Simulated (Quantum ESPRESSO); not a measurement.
# FeP: parallel and opposed starts

Does FeP prefer parallel or opposed moments?

Program: Quantum ESPRESSO 7.5. Level of theory: PBEsol; plane waves with GBRV 1.5 PBEsol potentials, no spin-orbit coupling. Results are calculated unless marked as measured.

**What experiment says.**

For FeP, orthorhombic MnP-type (earlier literature study), “Frustration model and spin excitations in the helimagnet FeP” (2022, arxiv:2201.10358) quotes earlier work: moment (ordered moment per Fe in double-helix state) about 0.4 μB [literature value quoted in the introduction; moment in the double-helix state].

Report form: the programs' logs are mostly left out.

**1. The starting structure**

It takes space group Pnma (No. 62, orthorhombic). Conventional cell: a = 5.187 Å, b = 3.093 Å, c = 5.793 Å, α = 90.00°, β = 90.00°, γ = 90.00°. Nearest to Fe lie 6 P at 2.26 to 2.35 Å. Nearest to P lie 6 Fe at 2.26 to 2.35 Å. Farther neighbours are not listed.

Structure file:

```cif
data_structure
_symmetry_space_group_name_H-M 'Pnma'
_symmetry_Int_Tables_number 62
_cell_length_a 5.1870
_cell_length_b 3.0930
_cell_length_c 5.7930
_cell_angle_alpha 90.000
_cell_angle_beta 90.000
_cell_angle_gamma 90.000
_cell_volume 92.94
loop_
_atom_site_label
_atom_site_type_symbol
_atom_site_symmetry_multiplicity
_atom_site_Wyckoff_symbol
_atom_site_fract_x
_atom_site_fract_y
_atom_site_fract_z
_atom_site_occupancy
Fe1 Fe 4 c 0.99500 0.75000 0.20000 1
P1 P 4 c 0.81000 0.75000 0.57000 1
```

The cell comes from the Crystallography Open Database.

**2. Run 1 (ferro ++++)**

The signs are those of the starting moments on the seeded atoms, the atoms that are given a moment.

pw.in reads:

```
&CONTROL
  calculation = 'scf'
  prefix = 'pwscf'
  outdir = './tmp'
  pseudo_dir = './pseudo'
  disk_io = 'nowf'
/
&SYSTEM
  ibrav = 0
  celldm(1) = 8
  nat = 8
  ntyp = 2
  ecutwfc = 40
  ecutrho = 280
  nbnd = 60
  occupations = 'smearing'
  smearing = 'fd'
  degauss = 0.00734986
  nspin = 2
  starting_magnetization(1) = 0.175
  starting_magnetization(2) = 0
/
&ELECTRONS
  conv_thr = 1.6d-08
  electron_maxstep = 150
  mixing_beta = 0.3
/
ATOMIC_SPECIES
Fe     55.8450 fe_pbesol_v1.5.uspp.F.UPF
P      30.9738 p_pbesol_v1.5.uspp.F.UPF
CELL_PARAMETERS alat
   1.2252511760542    0.0000000000000    0.0000000000000
   0.0000000000000    0.7306153629334    0.0000000000000
   0.0000000000000    0.0000000000000    1.3683979299946
ATOMIC_POSITIONS crystal
Fe      0.9950000000    0.7500000000    0.2000000000
Fe      0.0050000000    0.2500000000    0.8000000000
Fe      0.5050000000    0.2500000000    0.7000000000
Fe      0.4950000000    0.7500000000    0.3000000000
P       0.8100000000    0.7500000000    0.5700000000
P       0.1900000000    0.2500000000    0.4300000000
P       0.6900000000    0.2500000000    0.0700000000
P       0.3100000000    0.7500000000    0.9300000000
K_POINTS automatic
8 8 8 0 0 0
```

Run with:

```console
$ OMP_NUM_THREADS=1 mpirun -n 4 pw.x -nk 4 -in pw.in > pw.out
```

Run time: 3.6 min. Hardware: 4 MPI ranks of Intel Xeon Platinum 8488C (Sapphire Rapids), shared host; peak memory 1 GiB; 14 min of CPU time.

Spin moment in the atom's sphere by atom:

```csv
atom,spin moment in the atom's sphere (μB)
Fe1,0.416
Fe2,0.416
Fe3,0.416
Fe4,0.416
P5,-0.023
P6,-0.023
P7,-0.023
P8,-0.023
```

Read from the output:

```yaml
smearing_term_ts: 0.1671 eV
magnetization: 1.546 μB
absolute_magnetization: 1.909 μB
final_state: ferromagnetic
```

**3. Run 2, typed as antiferro ++−−**

pw.in reads:

```
&CONTROL
  calculation = 'scf'
  prefix = 'pwscf'
  outdir = './tmp'
  pseudo_dir = './pseudo'
  disk_io = 'nowf'
/
&SYSTEM
  ibrav = 0
  celldm(1) = 8
  nat = 8
  ntyp = 3
  ecutwfc = 40
  ecutrho = 280
  nbnd = 55
  occupations = 'smearing'
  smearing = 'fd'
  degauss = 0.00734986
  nspin = 2
  starting_magnetization(1) = 0.175
  starting_magnetization(2) = -0.175
  starting_magnetization(3) = 0
/
&ELECTRONS
  conv_thr = 1.6d-08
  electron_maxstep = 150
  mixing_beta = 0.3
/
ATOMIC_SPECIES
Fe1    55.8450 fe_pbesol_v1.5.uspp.F.UPF
Fe2    55.8450 fe_pbesol_v1.5.uspp.F.UPF
P      30.9738 p_pbesol_v1.5.uspp.F.UPF
CELL_PARAMETERS alat
   1.2252511760542    0.0000000000000    0.0000000000000
   0.0000000000000    0.7306153629334    0.0000000000000
   0.0000000000000    0.0000000000000    1.3683979299946
ATOMIC_POSITIONS crystal
Fe1     0.9950000000    0.7500000000    0.2000000000
Fe1     0.0050000000    0.2500000000    0.8000000000
Fe2     0.5050000000    0.2500000000    0.7000000000
Fe2     0.4950000000    0.7500000000    0.3000000000
P       0.8100000000    0.7500000000    0.5700000000
P       0.1900000000    0.2500000000    0.4300000000
P       0.6900000000    0.2500000000    0.0700000000
P       0.3100000000    0.7500000000    0.9300000000
K_POINTS automatic
8 8 8 0 0 0
```

Run time: 4.8 min. Hardware: 4 MPI ranks; peak memory 1.3 GiB.

Spin moment in the atom's sphere by atom:

```csv
atom,spin moment in the atom's sphere (μB)
Fe1,0.604
Fe2,0.604
Fe3,-0.604
Fe4,-0.604
P5,-0.004
P6,-0.004
P7,0.004
P8,0.004
```

This step gave:

```
smearing term TS       : 0.1362 eV
magnetization          : 0 μB
absolute magnetization : 2.7 μB
final state            : antiferromagnetic
```

**4. Start 3: antiferro +−+−**

pw.in, as its differences from that of step 3:

```diff
@@ -38,4 +38,4 @@
 Fe1     0.9950000000    0.7500000000    0.2000000000
-Fe1     0.0050000000    0.2500000000    0.8000000000
-Fe2     0.5050000000    0.2500000000    0.7000000000
+Fe2     0.0050000000    0.2500000000    0.8000000000
+Fe1     0.5050000000    0.2500000000    0.7000000000
 Fe2     0.4950000000    0.7500000000    0.3000000000
```

It took 3.5 min on 4 MPI ranks; peak memory 1.1 GiB.

Spin moment in the atom's sphere by atom:

```csv
atom,spin moment in the atom's sphere (μB)
Fe1,0.686
Fe2,-0.686
Fe3,0.686
Fe4,-0.686
P5,0.001
P6,-0.001
P7,0.001
P8,-0.001
```

Numbers from this step:

```yaml
smearing_term_ts: 0.1147 eV
magnetization: 0 μB
absolute_magnetization: 3.044 μB
final_state: antiferromagnetic
```

**5. Ranking**

An order is kept where moments of 0.15 μB or more survive with the typed signs; meshes match where a doubled cell samples the same k points as the first cell.

Orders:

```csv
start,final state,typed order kept,energy over the lowest (meV a seeded atom),largest site moment (μB),net moment (μB a cell of the first run),mesh matched,CPU time (s)
ferro ++++,ferromagnetic,yes,12.03,0.4159,1.546,yes,857.4
antiferro ++--,antiferromagnetic,yes,3.458,0.6042,0,yes,1158
antiferro +-+-,antiferromagnetic,yes,0,0.6858,0,yes,839.5
```

**6. The lowest state again, with its states saved**

pw.in, as its differences from that of step 4:

```diff
@@ -5,3 +5,3 @@
   pseudo_dir = './pseudo'
-  disk_io = 'nowf'
+  disk_io = 'low'
 /
@@ -14,3 +14,3 @@
   ecutrho = 280
-  nbnd = 55
+  nbnd = 59
   occupations = 'smearing'
```

The job ended after 3.5 min (4 MPI ranks; peak memory 1.1 GiB; 14 min of CPU time).

Numbers from this step:

```
smearing term TS       : 0.1147 eV
magnetization          : 0 μB
absolute magnetization : 3.044 μB
final state            : antiferromagnetic
largest moment         : 0.6859 μB
```

**7. Another way to count moments**

projwfc.x projects the saved states on orthogonalised atomic orbitals of the pseudopotential files.

It took 6.5 s on 4 MPI ranks; peak memory 0.46 GiB; 27 s of CPU time.

```csv
atom,moment in the sphere (μB),Löwdin moment (μB),Löwdin charge (e)
Fe1,0.686,0.744,16.615
Fe2,-0.686,-0.744,16.615
Fe3,0.686,0.744,16.615
Fe4,-0.686,-0.744,16.615
P5,0.001,0.001,4.148
P6,-0.001,-0.001,4.148
P7,0.001,0.001,4.148
P8,-0.001,-0.001,4.148
```

**8. What came out**

```yaml
lowest_state_found: antiferromagnetic (from antiferro +-+-)
largest_site_moment: 0.686 μB
next_state_with_moments: antiferromagnetic, 3.46 meV a seeded atom higher
```

In words: The smearing terms TS of the orders run from 29 to 42 meV a seeded atom, so the differences would change at a smaller width: an order with a larger TS is lowered more by the smearing. The largest moment reads 0.69 μB in the sphere and 0.74 μB by Löwdin projection; a site moment hangs on how space is shared out. Only these 3 starts were compared; other wavevectors, canted and longer-period orders were not. A computed site moment is spin alone and hangs on the region that is counted: the program's spheres do not touch and miss the tail of the moment. Measured moments hold any orbital part as well, and belong to the order of the sample, which need not be the order of this run. Energies are free energies at an electronic temperature of 1160 K, which lowers moments and differences where the moments are itinerant.

Calculation against experiment:

| quantity | measured | in the sphere | Löwdin |
| --- | --- | --- | --- |
| moment (Fe) (μB) | 0.4 | 0.69 (+71.4 %) | 0.74 (+86.1 %) |

Measured values from arxiv:2201.10358 (2022).

How well it matches: For the moment, of the levels listed nearest comes in the sphere (+71.4 %) and farthest Löwdin (+86.1 %). No cell relaxation is part of this session.

[Logs and program files are shortened in this print: banners, set-up blocks, solver, clock and traceback lines can be left out without a mark of their own.]

[Logs are printed without paths, hosts, clocks, repeated set-up lines and the standing remarks that a program may print on its own settings, such as how far it seeks lower states.]

[Hosts, paths, dates, database ids (printed as entryN), source tags and the programs' standing remarks are cut or masked in the printed files.]

[Where a cell is said to come from a database of computed structures, the database is the Materials Project.]
